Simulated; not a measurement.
**Effective band structure of LaAl2Ge2 with random displacements of 0.06 Å**

Wanted: the spectral function A(k,E) of LaAl2Ge2 with random displacements of 0.06 Å along the parent's path. Spin–orbit coupling is left out of the bands unless a step names it.

Calculated with an electronic-structure code; DFT, LDA+U, plane-wave PAW, default files, scalar-relativistic.

## Step 1: The starting structure

The cell holds 20 atoms: 4 La, 8 Ge and 8 Al. Cell: a = 8.225 Å, b = 8.225 Å, c = 8.594 Å, α = 105.1°, β = 105.1°, γ = 117.0°. It derives from LaAl2Ge2. How the cell was made: thermal; rms displacement (Å): 0.06.

## Step 2: Unfolding onto the small cell

The supercell folds the bands of 4 small cells together. Projecting each state on the small cell's wave vectors undoes that and gives the initial-state part of what angle-resolved photoemission maps, without matrix elements.

Input file input.yaml:

```yaml
crystal:
  lattice:
    - [-2.1485, 3.7213111601, -7.013]
    - [-2.1485, 3.7213111601, 7.013]
    - [8.594, 0.0, 0.0]
  atoms:
    - { symbol: La, position: [0.0030376259, 0.0067007339, 0.0024070723] }
    - { symbol: La, position: [0.5105119016, 0.5045569951, 0.0066853752] }
    - { symbol: La, position: [0.994119216, 0.9935869678, 0.4943993904] }
    - { symbol: La, position: [0.498673135, 0.501122556, 0.5039747766] }
    - { symbol: Ge, position: [0.8055511063, 0.5291512209, 0.3259735842] }
    - { symbol: Ge, position: [0.3044097495, 0.0371791022, 0.3425535189] }
    - { symbol: Ge, position: [0.8038543406, 0.5351840174, 0.8345263855] }
    - { symbol: Ge, position: [0.3005951558, 0.0281082306, 0.8307876155] }
    - { symbol: Ge, position: [0.1953069064, 0.4658271616, 0.1628430383] }
    - { symbol: Ge, position: [0.7048821058, 0.9689181684, 0.1655139351] }
    - { symbol: Ge, position: [0.1958100374, 0.4650333435, 0.6685304902] }
    - { symbol: Ge, position: [0.6973136388, 0.968010304, 0.6608859405] }
    - { symbol: Al, position: [0.9833007058, 0.3450638185, 0.3328628585] }
    - { symbol: Al, position: [0.4893372022, 0.8478034355, 0.3416200414] }
    - { symbol: Al, position: [0.983950439, 0.3481839076, 0.8368754164] }
    - { symbol: Al, position: [0.4889638556, 0.8407291172, 0.8348931284] }
    - { symbol: Al, position: [0.0174888188, 0.6543112471, 0.1665486812] }
    - { symbol: Al, position: [0.5198863517, 0.1558986801, 0.1707156718] }
    - { symbol: Al, position: [0.0188668793, 0.6628968733, 0.6754043167] }
    - { symbol: Al, position: [0.5135200772, 0.1633564703, 0.6739169279] }
kpoints:
  mp_grid: { grid: [4, 4, 4] }
scf:
  occupations: { method: fermi_dirac, width: 0.05 }
  n_extra_bands: 23
hamiltonian:
  xc: lda
  pseudopotentials: { kind: paw }
  hubbard: [{ species: La, l: f, u_eff: 6 }]
output:
  forces: true
  stress: true
  dos:
    projected:
      site_lists:
        La: [0, 1, 2, 3]
        Ge: [4, 5, 6, 7, 8, 9, 10, 11]
        Al: [12, 13, 14, 15, 16, 17, 18, 19]
    de: 0.05
    e_range: [-30, 12]
    method: { smearing: { sigma: 0.1, scheme: gaussian } }
  eigenstates:
    kpoints:
      - [0.0, 0.0, 0.0]
      - [0.0, 0.0, 0.1]
      - [0.0, 0.0, 0.2]
      - [0.0, 0.0, 0.3]
      - [0.0, 0.0, 0.4]
      - [0.0, 0.0, 0.5]
      # [... 36 more points ...]
      - [-0.2222225, -0.2222225, -0.27777833]
      - [-0.166667, -0.166667, -0.333334]
    e_range: [-9.0, 4.0]
    unfold: { supercell_matrix: [[0, 1, -1], [0, 1, 1], [2, 0, 0]] }
```

Run with:

```
$ dft run input.yaml --threads 2 --pin off --max-ram 6144MiB --backend cpu --events-out ev --progress --plain --runs-dir out
```

Numbers of over 12 decimals in the logs are rounded to 6 here.

The program printed:

```text
La: projections on atomic orbitals take those of the free atom [Kr 4d10] 4f0 5s2 5p6 5d1 6s2, of charge +0.00 (hamiltonian.pseudopotentials.projection_atoms); the dataset's partial waves leave at most 1.9e-5 of an orbital's norm unspanned inside its sphere
Ge: projections on atomic orbitals take those of the free atom [Ar] 3d10 4s2 4p2, of charge +0.00 (hamiltonian.pseudopotentials.projection_atoms); the dataset's partial waves leave at most 1.2e-6 of an orbital's norm unspanned inside its sphere
Al: projections on atomic orbitals take those of the free atom [Ne] 3s2 3p1, of charge +0.00 (hamiltonian.pseudopotentials.projection_atoms); the dataset's partial waves leave at most 3.3e-8 of an orbital's norm unspanned inside its sphere
scf.n_extra_bands = 23 over 90 filled bands (N_el = 180.0): the run solves 113 bands
Engine: dft, aarch64-unknown-linux-gnu
Pseudopotentials: kind: paw
Pseudopotential: La, paw, valence charge 11, recommended cutoff 420 eV (normal), La.paw
Pseudopotential: Ge, paw, valence charge 14, recommended cutoff 420 eV (normal), Ge.paw
Pseudopotential: Al, paw, valence charge 3, recommended cutoff 420 eV (normal), Al.paw
Functional definition: SPW92
  exchange = slater_x
  correlation = pw_c
Crystal: 20 atoms, lattice volume = 448.565 Å³
Basis set: ecut = 420 eV, 8773 PW (Γ)
Bands: 113, of which v1, the nominal top of the filled ones, is band 90 counted from 1 (89 counted from 0)
Symmetry: 1 space group operations
Space group: P1 (ITA 1), of the structure as read, at distance tolerance 7.7e-5 Å
k-points: 36 of 64 (time reversal used)
Non-local potential: La, projectors of the file, l = 0: 3, l = 1: 2, l = 2: 2, l = 3: 3
Non-local potential: Ge, projectors of the file, l = 0: 2, l = 1: 2, l = 2: 3, l = 3: 1
Non-local potential: Al, projectors of the file, l = 0: 2, l = 1: 2, l = 2: 1
PAW form: soft (Blöchl's): semilocal exchange-correlation on the pseudo side does not see the compensation charge
PAW frozen core: La, regenerated for the run's functional, and the local potential with it (the file was generated under x = pbe(κ = 0.804, μ = 0.219515), c = pbe(β = 0.066725))
PAW frozen core: Ge, regenerated for the run's functional, and the local potential with it (the file was generated under x = pbe(κ = 0.804, μ = 0.219515), c = pbe(β = 0.066725))
PAW frozen core: Al, regenerated for the run's functional, and the local potential with it (the file was generated under x = pbe(κ = 0.804, μ = 0.219515), c = pbe(β = 0.066725))
PAW one-centre angular grid: La, 590 points (default); XC on 64 Gauss nodes
PAW one-centre angular grid: Ge, 590 points (default); XC on 64 Gauss nodes
PAW one-centre angular grid: Al, 110 points (default); XC on 64 Gauss nodes
Initial density: superposition of atomic densities (chi_scale 0.1, normalization cell, long waves of neutral atoms under a Hubbard term (reshape's long-wave potential 0.05 eV rms, cloud 3.27 Å wide))
Initial wavefunctions: pseudopotential atomic-orbital guess
Functional: x = slater, c = lda
SCF iter   1: F=—  HF=-62147.178151 eV  |F-HF|=—  |Δ(HF+E_count)|=         —  Δρ=3.82e-2  dr2=2.75e1  ethr=3.10e-3  ⟨swp⟩=7.4  Hψ=19216  notcnv=0  defer=79
preconditioner: auto → Kerker (q_TF=auto, 2.343 Å⁻¹)  [metal: Δε(μ)=0.012 eV  Ē_g=16.459 eV  σ=0.050 eV  W_gap=0.06  n_scr=94 (ndim 8)  ℏωp=23.0 eV  f_vac=0.000  D(μ)=9.80/eV (n_scr^D=70)]
SCF iter   2: F=—  HF=-62143.791801 eV  |F-HF|=—  |Δ(HF+E_count)|=    3.39e0  Δρ=2.19e-2  dr2=1.01e1  ethr=3.10e-3  ⟨swp⟩=4.3  Hψ=9043  notcnv=0  defer=325
SCF iter   3: F=—  HF=-62142.215468 eV  |F-HF|=—  |Δ(HF+E_count)|=    1.58e0  Δρ=8.66e-3  dr2=8.42e-1  ethr=3.10e-3  ⟨swp⟩=6.1  Hψ=9609  notcnv=0  defer=322
SCF iter   4: F=—  HF=-62141.830358 eV  |F-HF|=—  |Δ(HF+E_count)|=   3.85e-1  Δρ=3.16e-3  dr2=1.09e-1  ethr=4.68e-4  ⟨swp⟩=4.7  Hψ=8984  notcnv=0  defer=330
SCF iter   5: F=—  HF=-62141.803660 eV  |F-HF|=—  |Δ(HF+E_count)|=   2.67e-2  Δρ=1.11e-3  dr2=1.31e-2  ethr=6.08e-5  ⟨swp⟩=2.4  Hψ=5064  notcnv=0  defer=329
SCF iter   6: F=—  HF=-62141.801744 eV  |F-HF|=—  |Δ(HF+E_count)|=   1.92e-3  Δρ=3.22e-4  dr2=8.57e-4  ethr=7.27e-6  ⟨swp⟩=2.0  Hψ=5080  notcnv=0  defer=329
SCF iter   7: F=—  HF=-62141.801660 eV  |F-HF|=—  |Δ(HF+E_count)|=   8.39e-5  Δρ=5.90e-5  dr2=1.42e-5  ethr=4.76e-7  ⟨swp⟩=2.0  Hψ=6779  notcnv=0  defer=329
SCF iter   8: F=—  HF=-62141.801462 eV  |F-HF|=—  |Δ(HF+E_count)|=   1.98e-4  Δρ=3.35e-5  dr2=4.00e-6  ethr=7.89e-9  ⟨swp⟩=2.9  Hψ=7722  notcnv=0  defer=329
SCF iter   9: F=—  HF=-62141.801456 eV  |F-HF|=—  |Δ(HF+E_count)|=   5.66e-6  Δρ=8.74e-6  dr2=4.62e-7  ethr=2.22e-9  ⟨swp⟩=2.9  Hψ=8075  notcnv=0  defer=329
SCF iter  10: F=-62141.801456 eV  HF=-62141.801456 eV  |F-HF|=2.57e-8  |Δ(HF+E_count)|=   1.03e-7  Δρ=2.64e-6  dr2=7.09e-8  ethr=5.56e-11  ⟨swp⟩=21.1  Hψ=25916  notcnv=0
SCF 1 converged in 10 iterations: F = -62141.801456 eV  dr2 = 7.09e-8
  greatest PAW one-centre occupation: 0.998 electrons in one spin orbital (limit 2), on the Ge atom at site 9 (counted from 0), in its partial waves of l = 2
NSCF: frozen V_eff on 44 k-points
SCF converged after 10 iterations
Free energy (F): -62141.801456 eV
Harris-Foulkes:  -62141.801456 eV  (|F-HF|=2.57e-8)
Internal energy: -62141.733890 eV  (E = F + TS)
E sigma→0 (E₀):  -62141.767673 eV
Entropy (-TS):   -0.067567 eV (-3.378 meV/atom)
Fermi energy:    9.426249 eV
--- Per-component energies (eV) ---
  E_band       = -1241.985692
  E_kinetic    = 1854.097895
  E_local      = -22424.843715  (includes V_loc(G=0)·N_el)
  E_nonlocal   = 3844.555801
  E_hartree    = 9832.899065
  E_xc         = -1476.656230
  E_vxc        = -1353.974980  (∫ρ·V_xc dr)
  E_hubbard    = 0.777926  (on-site DFT+U / exact-exchange correction)
  E_vhub       = 0.773628  (the Hubbard potential's part of the band-sum identity)
  E_paw        = -40044.159990  (= ΣΔE_a)
  E_vpaw       = -2828.382890  (= ΣTr[D̂ρ^β])
  E_aug_tail   = 0.002308  (compensation charges beyond the density's cutoff)
  E_ewald      = -13745.410157
  E_core_change = 17.003207  (= ΣΔE_core)
  E_smearing   = -0.067567  (= −TS)
  E_closure    = 0.000000  (closes the sum)
  Σ components = -62141.801456   (vs F -62141.801456, Δ=0.00e0)
--- Forces (eV/Å), atoms counted from 1 ---
  atom   1  La    -0.06267064    -0.10709022    -0.22349371
  atom   2  La    -0.13885092    -0.34447622     0.22222304
  atom   3  La     0.16890841     0.24012704    -0.03578564
  atom   4  La    -0.22166150     0.04814868    -0.06235205
  atom   5  Ge     0.66321407     0.10095798     0.02762901
  atom   6  Ge    -0.43942855    -0.08208051    -0.35692276
  atom   7  Ge     0.06838502     0.09264983    -0.07200331
  atom   8  Ge     0.26559295     0.42444031    -0.14228694
  atom   9  Ge     0.25827073     0.30911934     0.09908559
  atom  10  Ge     0.30419067    -0.24912162     0.40187344
  atom  11  Ge    -0.00779786    -0.01208335     0.23859029
  atom  12  Ge     0.66989122     0.22882422     0.23306536
  atom  13  Al     0.02340409     0.20052099    -0.11201551
  atom  14  Al    -0.58132153    -0.19470708     0.24438572
  atom  15  Al    -0.25790340    -0.08465470    -0.02343303
  atom  16  Al    -0.20633979     0.03056802     0.27768821
  atom  17  Al    -0.11090363     0.18066819     0.00579063
  atom  18  Al     0.00260294    -0.28752031    -0.01028619
  atom  19  Al    -0.33247410    -0.40608071    -0.28943874
  atom  20  Al    -0.06509934    -0.08820876    -0.42231594
  max |Σ_I F_I| component: 8.83e-6 eV/Å
--- Stress (GPa, compression-positive) ---
       -2.557418       0.143632      -0.072181
        0.143632      -2.184677       0.115706
       -0.072181       0.115706      -3.006158
  P = ⅓ Tr σ = -2.5828 GPa (-25.828 kbar)
--- Band table (eV; the first three rows and the last of 36) ---
  k-point 0: bands = [... 86 lower, 8.5199, 8.5415, 8.6041, 8.9584, 9.0410, 9.4056, 9.4784, 9.7084, ... 19 higher]
  k-point 1: bands = [... 86 lower, 8.4361, 8.5618, 8.7587, 9.0670, 9.1085, 9.5075, 9.9928, 10.1643, ... 19 higher]
  k-point 2: bands = [... 86 lower, 7.9250, 8.0271, 8.9615, 8.9996, 9.7413, 9.8087, 9.8585, 9.8861, ... 19 higher]
  k-point 35: bands = [... 86 lower, 8.0333, 8.1127, 9.2586, 9.3252, 10.3636, 10.4045, 10.4329, 10.5365, ... 19 higher]
Occupation matrices written to <dir>
```

The job ended after 6.5 min (2 threads of Arm Neoverse V2, shared host; peak memory 4 GiB).

The column dr2 measures how far the density is from self-consistency, as an energy; F and HF (Harris–Foulkes) agree once it is small.

This step gave:

| Property | Result |
| --- | --- |
| free energy | -62141.8015 eV |
| energy at zero smearing | -62141.7677 eV |
| smearing term TS | 0.06757 eV |
| Fermi energy | 9.426 eV |
| symmetry operations | 1 |
| pressure | -2.583 GPa |
| zero of energy | Fermi level |
| share of occupied states in no projected shell | 0.0026 of the occupied states in the window |
| DOS at the Fermi level | 8.401 states/eV/cell |

A(k,E), total over k along the path and E. Zero: Fermi level.

Ten even steps from '0' (0.01 eV⁻¹) to '9' (5.56 eV⁻¹), each cell a mean:
```
133434334423323412655332211211
443233223796342344402565333222
554422332344324355101542343110
665321000101233664113432200310
532100001000123356664112101114
442000001000012342111211222121
532210010000001245112112211200
333112210000002244520011244100
022310000000121201464234322210
212243222233222223546521001122
323334655544213232122342100233
010213331001222100012113443222
001110011000121100022200011211
001110001101111000100220000012
002322110121133101100022000000
210010112111210121000002200011
000011001343200000000001244443
000001221100000000000000000000
000000000000000000000000000000
000000000000000000000000000000
000000000000000000000000000000
000000000000000000000000111100
```
Columns: k along the path (Å⁻¹) from 0 to 4.09 (not evenly spaced); rows upwards: E (eV) from -8.7 to 3.02.

Peaks of A(k,E) at the labelled points: for each region the eleven nearest the zero at most, each over 6 % of that point's highest, and the highest may be left out; weight and spread sum the levels within three half widths or 0.3 eV, so near peaks share levels. Peaks of the spectral function:

| point | weight on | E (eV) | A (1/eV) | weight near the peak | rms spread of levels (eV) |
| --- | --- | --- | --- | --- | --- |
| Γ | total | -5.2 | 2.118 | 0.992 | 0.03 |
| Γ | total | -2.3 | 3.979 | 1.977 | 0.048 |
| Γ | total | -0.92 | 2.42 | 1.037 | 0.084 |
| Γ | total | -0.42 | 4.273 | 2.171 | 0.141 |
| Γ | total | 0.32 | 4.725 | 2.047 | 0.068 |
| Γ | total | 0.82 | 5.074 | 2.951 | 0.171 |
| Γ | total | 1.18 | 3.58 | 4.9 | 0.324 |
| Γ | total | 1.54 | 4.855 | 2.989 | 0.179 |
| Γ | total | 2.3 | 4.001 | 2.015 | 0.081 |
| M | total | -6.3 | 2.143 | 0.996 | 0.036 |
| M | total | -4.94 | 2.142 | 0.987 | 0.031 |
| M | total | -2.8 | 4.578 | 2.952 | 0.134 |
| M | total | -2.32 | 2.886 | 1.99 | 0.143 |
| M | total | -1.06 | 2.157 | 1.014 | 0.051 |
| M | total | 1.78 | 2.627 | 1.983 | 0.14 |
| M | total | 2.02 | 2.696 | 1.992 | 0.143 |
| M | total | 3.02 | 2.811 | 1.923 | 0.116 |
| K | total | -5.82 | 4.187 | 1.976 | 0.018 |
| K | total | -4.68 | 2.17 | 1.02 | 0.065 |
| K | total | -2.44 | 4.731 | 2.961 | 0.117 |
| K | total | 2.22 | 7.148 | 5.889 | 0.178 |
| A | total | -3.56 | 2.225 | 0.989 | 0.014 |
| A | total | -2.72 | 2.316 | 1.032 | 0.073 |
| A | total | -1.66 | 6.786 | 3.927 | 0.083 |
| A | total | -0.76 | 2.439 | 1.029 | 0.055 |
| A | total | 0.54 | 4.97 | 2.952 | 0.093 |
| L | total | -8.64 | 2.1 | 0.984 | 0 |
| L | total | -5.84 | 3.916 | 1.966 | 0.046 |
| L | total | -3.26 | 2.944 | 1.973 | 0.112 |
| L | total | -3.12 | 2.907 | 1.997 | 0.122 |
| L | total | -1.3 | 2.686 | 2.95 | 0.206 |
| L | total | -0.9 | 4.135 | 2.948 | 0.194 |
| L | total | 0 | 2.278 | 0.98 | 0 |
| L | total | 1.92 | 5.091 | 2.978 | 0.092 |
| H | total | -5.64 | 4.143 | 1.972 | 0.02 |
| H | total | -4.08 | 2.254 | 0.999 | 0.045 |
| H | total | -3.3 | 2.301 | 1.01 | 0.048 |
| H | total | -2.34 | 4.177 | 1.981 | 0.048 |
| H | total | 0.58 | 4.061 | 1.997 | 0.069 |
| H | total | 2.22 | 2.113 | 1.017 | 0.068 |

The DOS has structure finer than the step of the table below, so its rows give means over 1 eV, whole bins alone (the curve runs from -26.3 to 2.73 eV). Peaks (eV: height): total -24.4: 377, -17.0: 62.9; Ge 4p -3.0: 7.50, -2.2: 8.39, -1.8: 8.68, -1.3: 4.90; Al 3p -8.9: 4.99, -3.1: 5.05, -2.2: 3.67, 2.3: 4.03; La 5d -1.8: 3.97, 0.3: 4.32, 1.6: 6.03, 2.4: 7.79; Ge 4s -10.1: 3.14, -9.7: 4.23, -8.9: 12.1, 2.3: 1.52.

* holds the states left over by the projection beside any projected weight of its own. The DOS by E, zero at the Fermi level; means over each step; 7 of 11 lines; values in states/eV/cell:

| E (eV) | total | Ge 4p | Al 3p | La 5d | Ge 4s | Al 3s | La 6p* |
| --- | --- | --- | --- | --- | --- | --- | --- |
| -25 | 13.5 | 1.6e-4 | 0.00543 | 0.00215 | 3.1e-5 | 0.00248 | 0 |
| -24 | 66.5 | 7.2e-4 | 0.0248 | 0.0101 | 1.4e-4 | 0.0102 | 0 |
| -23 | 0 | 0 | 0 | 0 | 0 | 0 | 0 |
| -22 | 0 | 0 | 0 | 0 | 0 | 0 | 0 |
| -21 | 0 | 0 | 0 | 0 | 0 | 0 | 0 |
| -20 | 0 | 0 | 0 | 0 | 0 | 0 | 0 |
| -19 | 0 | 0 | 0 | 0 | 0 | 0 | 0 |
| -18 | 6.7e-4 | 2.6e-5 | 1.8e-5 | 0 | 0 | 0 | 0 |
| -17 | 24.0 | 0.580 | 0.344 | 0.0589 | 0.161 | 0.0529 | 0 |
| -16 | 0.00122 | 1.2e-5 | 0 | 0 | 0 | 0 | 0 |
| -15 | 0 | 0 | 0 | 0 | 0 | 0 | 0 |
| -14 | 0 | 0 | 0 | 0 | 0 | 0 | 0 |
| -13 | 0 | 0 | 0 | 0 | 0 | 0 | 0 |
| -12 | 0 | 0 | 0 | 0 | 0 | 0 | 0 |
| -11 | 1.66 | 0.110 | 0.194 | 0.0250 | 0.664 | 0.437 | 0.0374 |
| -10 | 5.36 | 0.329 | 1.12 | 0.317 | 2.40 | 0.908 | 0.114 |
| -9 | 8.94 | 0.118 | 2.21 | 0.522 | 5.22 | 0.368 | 0.255 |
| -8 | 0.0382 | 1.9e-4 | 0.0109 | 7.1e-4 | 0.0243 | 1.6e-4 | 0.00152 |
| -7 | 0.00328 | 0.00130 | 3.2e-4 | 4.7e-4 | 5.8e-5 | 0.00101 | 1.3e-5 |
| -6 | 5.49 | 2.27 | 0.419 | 0.502 | 0.192 | 1.87 | 0.109 |
| -5 | 7.68 | 3.21 | 0.725 | 0.736 | 0.854 | 1.77 | 0.135 |
| -4 | 4.91 | 2.06 | 1.51 | 0.366 | 0.314 | 0.402 | 0.0834 |
| -3 | 12.7 | 5.79 | 4.06 | 1.64 | 0.201 | 0.387 | 0.240 |
| -2 | 13.1 | 6.90 | 2.61 | 2.85 | 0.163 | 0.122 | 0.250 |
| -1 | 5.33 | 2.67 | 0.744 | 1.29 | 0.113 | 0.250 | 0.137 |
| 0 | 6.62 | 1.15 | 1.10 | 2.91 | 0.262 | 0.796 | 0.260 |
| 1 | 10.8 | 1.35 | 2.19 | 4.22 | 0.602 | 1.37 | 0.600 |
| 2 | 15.9 | 1.64 | 3.19 | 6.03 | 1.07 | 1.74 | 1.00 |

Simulated valence spectra by photon energy, shown to 13 eV, since a deeper line would dwarf them at some energies; the 100 % can be that line's tail at the edge; this run's widths, added to any smearing of the DOS itself: Gaussian 0.3 eV, Lorentzian 0.05 eV. Intensity against binding energy, zero at the Fermi level; values in % of the maximum within 13 eV:

| binding energy (eV) | 21.2 eV | 100 eV | 250 eV | 1486.7 eV | 9251.7 eV |
| --- | --- | --- | --- | --- | --- |
| -1 | 0.373 | 0.281 | 0.413 | 0.278 | 0.0883 |
| 0 | 33.3 | 16.6 | 21.0 | 19.8 | 5.82 |
| 1 | 40.8 | 21.7 | 30.6 | 26.5 | 7.30 |
| 2 | 95.5 | 44.7 | 65.4 | 60.3 | 15.7 |
| 3 | 72.7 | 52.7 | 64.1 | 52.1 | 15.9 |
| 4 | 17.5 | 21.1 | 23.5 | 17.6 | 7.84 |
| 5 | 28.5 | 31.0 | 37.6 | 32.6 | 16.4 |
| 6 | 29.1 | 31.9 | 37.3 | 30.0 | 11.1 |
| 7 | 0.376 | 0.677 | 0.889 | 0.589 | 0.337 |
| 8 | 0.275 | 1.10 | 1.29 | 1.00 | 0.868 |
| 9 | 16.8 | 87.5 | 87.6 | 87.5 | 87.1 |
| 10 | 9.09 | 36.9 | 36.8 | 33.9 | 30.2 |
| 11 | 1.34 | 10.2 | 10.4 | 9.26 | 8.53 |
| 12 | - | 0.551 | 0.868 | 0.443 | 0.313 |

Maxima picked by a test of local sharpness, so broad peaks and shoulders can be missing; peaks within 0.45 eV of a curve's cut are left out. Valence peaks, by row, the first 40 of 58 rows:

| photon energy (eV) | binding energy (eV) | height (% of the maximum within 13 eV) | main shell | its share (%) |
| --- | --- | --- | --- | --- |
| 21.2 | 9.65 | 12.16 | La 5d | 70.23 |
| 21.2 | 8.9 | 18.83 | La 5d | 87.45 |
| 21.2 | 5.4 | 39.47 | Ge 4p | 53.15 |
| 21.2 | 4.7 | 33.72 | Ge 4p | 54.27 |
| 21.2 | 2.9 | 75.05 | Ge 4p | 51.18 |
| 21.2 | 1.8 | 100 | La 5d | 57.73 |
| 21.2 | 0.9 | 42.2 | La 5d | 63.59 |
| 21.2 | 0.15 | 48.8 | La 5d | 85.03 |
| 100 | 24.4 | 13658 | Ge 3d | 99.99 |
| 100 | 17 | 181.9 | La 5p | 93.42 |
| 100 | 10.55 | 26.84 | Ge 4s | 48.59 |
| 100 | 10.05 | 37.42 | Ge 4s | 52.27 |
| 100 | 9.6 | 49.48 | Ge 4s | 57.71 |
| 100 | 8.9 | 100 | Ge 4s | 70.34 |
| 100 | 5.4 | 44.96 | Al 3s | 55.67 |
| 100 | 4.7 | 36.71 | Al 3s | 33.65 |
| 100 | 3 | 53.11 | Al 3p | 53.33 |
| 100 | 2.1 | 45.38 | Al 3p | 41.93 |
| 100 | 0.9 | 22.87 | La 4f | 29.88 |
| 100 | 0.15 | 23.19 | La 4f | 25.85 |
| 250 | 24.4 | 26121 | Ge 3d | 100 |
| 250 | 17 | 415.7 | La 5p | 96.21 |
| 250 | 10.55 | 26.75 | Ge 4s | 53.3 |
| 250 | 10.05 | 37.26 | Ge 4s | 57.39 |
| 250 | 9.6 | 49.26 | Ge 4s | 63.37 |
| 250 | 8.9 | 100 | Ge 4s | 76.89 |
| 250 | 5.4 | 53.28 | Al 3s | 40.73 |
| 250 | 4.7 | 44.41 | Ge 4p | 31.94 |
| 250 | 2.95 | 64.86 | Ge 4p | 45.8 |
| 250 | 2.05 | 65.48 | Ge 4p | 49 |
| 250 | 1.85 | 66.19 | Ge 4p | 48.3 |
| 250 | 0.9 | 31.58 | Ge 4p | 35.45 |
| 250 | 0.15 | 29.64 | La 5d | 30.45 |
| 1487 | 24.4 | 3812 | Ge 3d | 99.97 |
| 1487 | 17 | 892.6 | La 5p | 98.82 |
| 1487 | 10.55 | 23.99 | Ge 4s | 67.92 |
| 1487 | 10.05 | 34.22 | Ge 4s | 71.4 |
| 1487 | 9.6 | 46.51 | Ge 4s | 76.71 |
| 1487 | 8.9 | 100 | Ge 4s | 87.88 |
| 1487 | 5.4 | 44.43 | Ge 4p | 37.57 |

The intensity has structure finer than the step of the table below, so its rows give means over 2 eV, whole bins alone (the curve runs from -26.3 to 1.43 eV). Peaks (eV: height): Ge K-beta valence -2.4: 100.0; Ge K-beta valence, E along x -2.5: 96.0; Ge K-beta valence, E along y -2.5: 95.4; Ge K-beta valence, E along z -2.3: 109; Ge L3-N1 -9.0: 99.8.

Shapes are the site's partial DOS without matrix elements, which overweights lines from ligand s bands. Table of intensity by emission energy less the core level's binding energy, zero at the Fermi level; means over each step; 7 of 10 lines; values in % of the unpolarised maximum:

| emission energy less the core level's binding energy (eV) | Ge K-beta valence | Ge K-beta valence, E along x | Ge K-beta valence, E along y | Ge K-beta valence, E along z | Ge L3-N1 | Al K-beta | Al K-beta, E along x |
| --- | --- | --- | --- | --- | --- | --- | --- |
| -24 | 0.541 | 0.534 | 0.537 | 0.550 | 0.170 | 0.425 | 0.431 |
| -22 | 0.730 | 0.718 | 0.723 | 0.748 | 0.233 | 0.130 | 0.126 |
| -20 | 1.20 | 1.17 | 1.18 | 1.26 | 0.368 | 0.207 | 0.193 |
| -18 | 3.52 | 3.35 | 3.40 | 3.82 | 1.53 | 2.67 | 2.16 |
| -16 | 3.73 | 3.71 | 3.75 | 3.74 | 1.56 | 2.07 | 1.87 |
| -14 | 2.38 | 2.34 | 2.36 | 2.45 | 1.68 | 0.562 | 0.563 |
| -12 | 3.80 | 3.52 | 3.56 | 4.32 | 7.51 | 1.93 | 2.02 |
| -10 | 7.77 | 7.25 | 7.34 | 8.70 | 58.0 | 27.6 | 29.1 |
| -8 | 12.6 | 13.4 | 13.7 | 10.6 | 37.0 | 17.1 | 16.1 |
| -6 | 41.6 | 45.7 | 46.8 | 32.2 | 10.3 | 11.7 | 12.7 |
| -4 | 71.7 | 72.7 | 72.9 | 69.5 | 11.3 | 48.8 | 50.0 |
| -2 | 90.4 | 85.7 | 84.7 | 100 | 4.77 | 64.2 | 59.6 |
| 0 | 35.1 | 31.9 | 31.0 | 41.6 | 2.73 | 11.9 | 11.8 |

[end of part 1 of 2]

[Logs are printed without paths, hosts, clocks, repeated set-up lines and the standing remarks that a program may print on its own settings, such as how far it seeks lower states.]

[Hosts, paths, dates, database ids (printed as entryN), source tags and the programs' standing remarks are cut or masked in the printed files.]

[Maps of the electrostatic potential energy from the program leave out the sawtooth potential of an applied field or a dipole correction, so their vacuum need not be flat; work functions include it.]
